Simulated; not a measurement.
# ZrSe2 (P-3m1): the dielectric response by several routes, part 2 of 2

Wanted: ε∞ of ZrSe2 (P-3m1) from perturbation theory, a sum over states and the RPA step of G0W0, with cost.

Linear response on PBE, plane waves, PAW. Known limits of the many-body steps: not at the basis limit; no spin-orbit coupling; coarse k mesh.

So far. Step 2 (Response to a homogeneous field): One over ε∞ averages 0.08, well under the quarter of exact exchange in PBE0, which by this rule of thumb may open the gap too far.

## 3. Independent-particle spectrum

The independent-particle spectrum shows where the oscillator strength lies, before excitons and local fields.

This step: independent-particle optics on PBE, plane waves, PAW; PAW set soft_1.

The input, input.yaml:

```yaml
crystal:
  lattice:
    - [3.766, 0.0, 0.0]
    - [-1.883, 3.261452, 0.0]
    - [0.0, 0.0, 6.15]
  atoms:
    - { symbol: Zr, position: [0.0, 0.0, 0.0] }
    - { symbol: Se, position: [0.6666666667, 0.3333333333, 0.7419461872] }
    - { symbol: Se, position: [0.3333333333, 0.6666666667, 0.2580538128] }
kpoints:
  mp_grid: { grid: [12, 12, 4] }
hamiltonian:
  xc: pbe
  pseudopotentials: { kind: paw, paw: { folder: soft_1 } }
scf:
  occupations: { method: fixed }
  n_extra_bands: 51
output:
  optics: { e_range: [0, 25], de: 0.1, sigma: 0.2 }
```

Command:

```sh
> dft run input.yaml --threads 3 --pin off --max-ram 92160MiB --backend cuda --events-out ev --progress --plain --runs-dir out --devices 1 --max-vram 13GiB
```

Numbers of over 12 decimals in the logs are rounded to 6 here.

The program printed:

```text
[...]
GPUs: using 1 of 1 available (devices: 1).
[...]
GPU FFT provider: cuFFT
GPU libraries: cuBLAS 13.8.2, cuFFT 12.4.0, cuSOLVER 12.3.4
Crystal: 3 atoms, lattice volume = 75.538 Å³
Basis set: ecut = 420 eV, 1473 PW (Γ)
Bands: 73, of which v1, the nominal top of the filled ones, is band 22 counted from 1 (21 counted from 0)
Symmetry: 12 space group operations
[...]
k-points: 69 of 576
[...]
GPU buffer pool allocated for 32805 grid points (all kernels)
[...]
SCF iter   1: F=—  HF=-15129.189580 eV  |F-HF|=—  |Δ(HF+E_count)|=         —  Δρ=8.55e-2  dr2=2.22e1  ethr=3.10e-3  ⟨swp⟩=4.0  Hψ=17059  notcnv=0  defer=3188
[...]
SCF iter  13: F=-15126.081211 eV  HF=-15126.081211 eV  |F-HF|=7.28e-12  |Δ(HF+E_count)|=  3.64e-12  Δρ=8.14e-8  dr2=7.54e-12  ethr=1.00e-12  ⟨swp⟩=11.3  Hψ=35123  notcnv=0
SCF 1 converged in 13 iterations: F = -15126.081211 eV  dr2 = 7.54e-12
[...]
Optics k sum: 0 of 69 k-points
Optics k sum: 4 of 69 k-points
[...]
Optics k sum: 69 of 69 k-points
[...]
SCF converged after 13 iterations
Free energy (F): -15126.081211 eV
[...]
Internal energy: -15126.081211 eV  (E = F + TS)
E sigma→0 (E₀):  -15126.081211 eV
Fermi energy:    8.830589 eV
[...]
--- Band table (eV; the first three rows and the last of 69) ---
  k-point 0: bands = [... 18 lower, 6.1822, 8.7974, 8.7974, 8.8306, 9.8748, 9.8748, 10.2343, 12.9728, ... 47 higher]
  k-point 1: bands = [... 18 lower, 6.2116, 7.7225, 8.6916, 8.6916, 9.8593, 9.8593, 10.5699, 13.1942, ... 47 higher]
  k-point 2: bands = [... 18 lower, 6.2426, 6.5558, 8.5898, 8.5898, 9.8432, 9.8432, 10.6850, 13.4290, ... 47 higher]
  k-point 68: bands = [... 18 lower, 5.4583, 6.2993, 6.7425, 6.7425, 10.6629, 10.9273, 10.9273, 13.7341, ... 47 higher]
```

Wall time 1.9 min (1 × NVIDIA H100 80GB HBM3 (shared by 6 runs) with 3 threads of AMD EPYC 7R13 (Zen 3), shared host); peak memory 1.7 GiB.

Numbers from this step:

```
ε∞ without local fields (xx, yy, zz)                                   : 17.39, 17.39, 11.61
electrons in the f-sum (xx, yy, zz)                                    : 24.08, 24.08, 24.07
bands in the explicit sum (the static value is completed to all bands) : 73
```

The sum gives ε∞ = 17.39 and 11.61 without local fields.

The ε₂ has structure finer than the step of the table below, so its rows give means over 1 eV, whole bins alone (the curve runs from 0 to 25 eV). Peaks (eV: height): xx=yy 1.8: 30.1, 5.2: 11.5; zz 1.5: 10.8, 5.4: 10.6, 7.4: 7.68.

Independent particles, no local fields, Gaussian width 0.2 eV. ε₂ against photon energy; means over each step:

```tsv
photon energy (eV)	xx=yy	zz
1	6.18	3.55
2	20.9	7.27
3	4.61	4.07
4	8.25	7.17
5	10.9	10.4
6	7.03	8.17
7	4.23	6.72
8	3.65	6.20
9	4.18	3.98
10	2.68	2.30
11	2.39	2.20
12	2.47	2.32
13	1.82	2.35
14	1.36	1.22
15	1.06	0.774
16	0.562	0.544
17	0.389	0.494
18	0.285	0.350
19	0.249	0.265
20	0.230	0.211
21	0.211	0.169
22	0.158	0.146
23	0.134	0.142
24	0.117	0.132
```

Independent particles, no local fields, Gaussian width 0.2 eV. The loss function by photon energy; read off at these points:

```tsv
photon energy (eV)	xx=yy	zz
0.50	0	0
1.00	0.00282	0.00396
1.50	0.0202	0.0450
2.00	0.0394	0.0807
2.50	0.134	0.0775
3.00	0.140	0.0566
3.50	0.0705	0.0477
4.00	0.0680	0.0431
4.50	0.0794	0.0664
5.00	0.0850	0.0824
5.50	0.0939	0.0922
6.00	0.139	0.134
6.50	0.174	0.149
7.00	0.230	0.151
7.50	0.260	0.132
8.00	0.287	0.175
8.50	0.251	0.141
9.00	0.217	0.216
9.50	0.245	0.199
10.00	0.315	0.376
10.50	0.412	0.375
11.00	0.425	0.451
11.50	0.355	0.373
12.00	0.400	0.441
12.50	0.353	0.378
13.00	0.418	0.330
13.50	0.480	0.330
14.00	0.582	0.423
14.50	0.553	0.503
15.00	0.471	0.595
15.50	0.640	0.780
16.00	0.879	1.17
16.50	1.17	1.43
17.00	1.53	1.46
17.50	2.42	2.05
18.00	3.47	2.78
18.20	3.68	2.86
18.50	3.56	3.12
19.00	3.36	3.79
19.50	2.60	3.30
20.00	2.05	2.34
20.50	1.65	1.87
21.00	1.27	1.28
21.50	1.15	0.872
22.00	0.788	0.662
22.50	0.576	0.551
23.00	0.443	0.444
23.50	0.394	0.401
24.00	0.304	0.317
24.50	0.230	0.283
25.00	0.192	0.201
```

Independent particles, no local fields, Gaussian width 0.2 eV. The ε₁ by photon energy:

```tsv
photon energy (eV)	xx=yy	zz
0.0	17.4	11.6
0.5	18.6	12.2
1.0	26.0	16.1
1.5	24.6	11.1
2.0	-2.17	6.15
2.5	-2.12	6.15
3.0	3.56	7.38
3.5	6.94	8.38
4.0	7.32	10.6
4.5	4.67	6.98
5.0	2.73	4.21
5.5	-1.68	1.80
6.0	-2.25	0.366
6.5	-1.74	-0.0751
7.0	-1.30	1.27
7.5	-0.610	-0.760
8.0	0.0303	-0.825
8.5	0.0437	-2.81
9.0	-0.295	-1.71
9.5	-1.61	-2.46
10.0	-1.11	-0.998
10.5	-0.736	-0.868
11.0	-0.227	-0.648
11.5	-0.534	-0.339
12.0	-0.634	-0.624
12.5	-1.09	-0.360
13.0	-1.04	-1.22
13.5	-0.967	-1.51
14.0	-0.724	-1.18
14.5	-0.766	-0.994
15.0	-1.06	-0.836
15.5	-0.776	-0.639
16.0	-0.569	-0.411
16.5	-0.424	-0.281
17.0	-0.321	-0.305
17.5	-0.177	-0.190
18.0	-0.0590	-0.0818
18.5	0.0359	-0.0237
19.0	0.113	0.0457
19.5	0.188	0.132
20.0	0.244	0.214
20.5	0.288	0.258
21.0	0.356	0.321
21.5	0.354	0.384
22.0	0.419	0.447
22.5	0.468	0.491
23.0	0.534	0.543
23.5	0.562	0.577
24.0	0.610	0.624
24.5	0.656	0.658
25.0	0.716	0.711
```

## 4. RPA screening from the G0W0 run

Now the one-shot GW correction: screening in the RPA, then the self-energy of the levels asked for. This step takes PAW set soft_1 files.

This step: G0W0 on PBE, plane waves, PAW; PAW set soft_1.

input.yaml, the sections that differ from step 3:

```yaml
kpoints:
  mp_grid: { grid: [6, 6, 4] }
scf:
  occupations: { method: fixed }
gw:
  n_empty_bands: 485
  ecut_chi: 200.0
  qp_bands: [v2, c2]
  qp_kpoints: band_edges
  screening: { model: contour_deformation }
# crystal, hamiltonian: as in step 3
# output: removed
```

The program printed:

```text
GPUs: using 1 of 1 available (devices: 1).
[...]
GPU FFT provider: cuFFT
GPU libraries: cuBLAS 13.8.2, cuFFT 12.4.0, cuSOLVER 12.3.4
Crystal: 3 atoms, lattice volume = 75.538 Å³
Basis set: ecut = 420 eV, 1473 PW (Γ)
Bands: 27, of which v1, the nominal top of the filled ones, is band 22 counted from 1 (21 counted from 0)
Symmetry: 12 space group operations
[...]
k-points: 24 of 144
[...]
1    24      9.8502   -10.5432    -5.1386   -15.9272  0.7153    10.0976    10.0955  root
[...]
23    21      6.7447   -17.8330     2.0069   -15.3171  0.6961     6.2257     6.2357  root
    23    22      6.7447   -17.8330     2.0069   -15.3171  0.6961     6.2257     6.2357  root
    23    23     10.6513   -10.1284    -5.8380   -16.2092  0.6966    10.8968    10.8942  root
    23    24     10.9213   -10.1288    -5.6092   -15.9232  0.6920    11.1078    11.1065  root
[key lines of the parts left out:]
SCF converged after 10 iterations
Free energy (F): -15126.060735 eV
Fermi energy:    8.837168 eV
```

It took 65 s on 1 × NVIDIA H100 80GB HBM3 (shared by 6 runs) with 3 threads; peak memory 2.4 GiB; 2 min of CPU time.

Numbers from this step:

```yaml
bands_summed: 507
rpa_eps_infinity_on_this_mesh_eigenvalues: 8.175, 23.29, 23.29
plane_waves_in_the_screening_matrix: 525
g0w0_gap_on_the_mesh: 0.9461 eV
k_of_the_valence_top: 0, 0, 0
k_of_the_conduction_bottom: 0, -0.5, -0.5
starting_gap_on_the_mesh: 0.1989 eV
least_direct_g0w0_gap_on_the_computed_points: 1.891 eV
```

The gap on the mesh goes from 0.20 eV to 0.95 eV, a correction of +0.75 eV. Between the two edge states, bare exchange in place of the xc potential would open the gap by 6.30 eV, and correlation takes back 5.55 eV.

Mean over the mesh in bins of 0.25 1/Å. The static inverse dielectric function, diagonal by length of q+G:

```tsv
length of q+G (Å⁻¹)	static inverse dielectric function, diagonal
0.30	0.118
0.54	0.165
0.78	0.228
0.99	0.294
1.23	0.372
1.49	0.454
1.75	0.533
2.01	0.606
2.27	0.667
2.51	0.715
2.76	0.755
3.01	0.790
3.25	0.819
3.50	0.846
3.75	0.871
4.00	0.892
4.25	0.910
4.50	0.925
4.75	0.937
5.00	0.947
5.25	0.956
5.50	0.962
5.75	0.968
6.00	0.973
6.24	0.978
6.50	0.981
6.75	0.985
7.01	0.987
7.19	0.989
```

## 5. The values together

Times are wall times on 1 × NVIDIA H100 80GB HBM3 (shared by 6 runs) with 3 threads of AMD EPYC 7R13 (Zen 3), shared host, good to a factor of about two.

```tsv
method	mesh	ε∞, low	middle	high	mean	time
perturbation theory (local fields and xc kernel)	6×6×4 (response on 1568 points)	8.22	16.50	16.50	13.74	2.1 min
sum over states (no local fields)	12×12×4	11.61	17.39	17.39	15.46	1.9 min
RPA with local fields, on the GW mesh	6×6×4	8.18	23.29	23.29	18.25	65 s
```

## 6. Outcome

```json
{
  "perturbation theory (local fields and xc kernel)": "8.22, 16.50, 16.50",
  "sum over states (no local fields)": "11.61, 17.39, 17.39",
  "RPA with local fields, on the GW mesh": "8.18, 23.29, 23.29"
}
```

Mean Born effective charge: Zr1 5.72, Se2 -2.86 e. The most distinct maxima of the ε₂ (xx=yy) lie at 1.8 and 5.2 eV, the highest at 1.8 eV. The loss function (xx=yy) has its highest peak at 18.2 eV. The sum without local fields gives 15.46 in the mean against 13.74 by perturbation theory; local fields lower ε∞ and the xc kernel gives part of it back, though the sum also carries the error of its own mesh. The RPA values on the 6×6×4 mesh average 1.33 times those of perturbation theory (means 18.25 and 13.74, which can hide unlike anisotropies). Without the xc kernel RPA should lie a little lower; it lies higher here. Perturbation theory sums its response on a denser mesh of its own, so the coarser sum of the GW run is the likely cause. PBE usually puts the gap too low, which tends to raise ε∞. Ions are clamped, so the lattice part of the static constant is not in these numbers.

[Paths, hosts, dates, memory and timing lines, banners, echoed tables and standing remarks are left out of the program output.]

[Logs are printed without paths, hosts, clocks, repeated set-up lines and the standing remarks that a program may print on its own settings, such as how far it seeks lower states.]

[Runs of the session that timed out or met a known fault of the program may be left out.]

[Cells called generated may have been cut or substituted from an entry of the Crystallography Open Database or the Materials Project.]

[Hosts, paths, dates, database ids (printed as entryN), source tags and the programs' standing remarks are cut or masked in the printed files.]
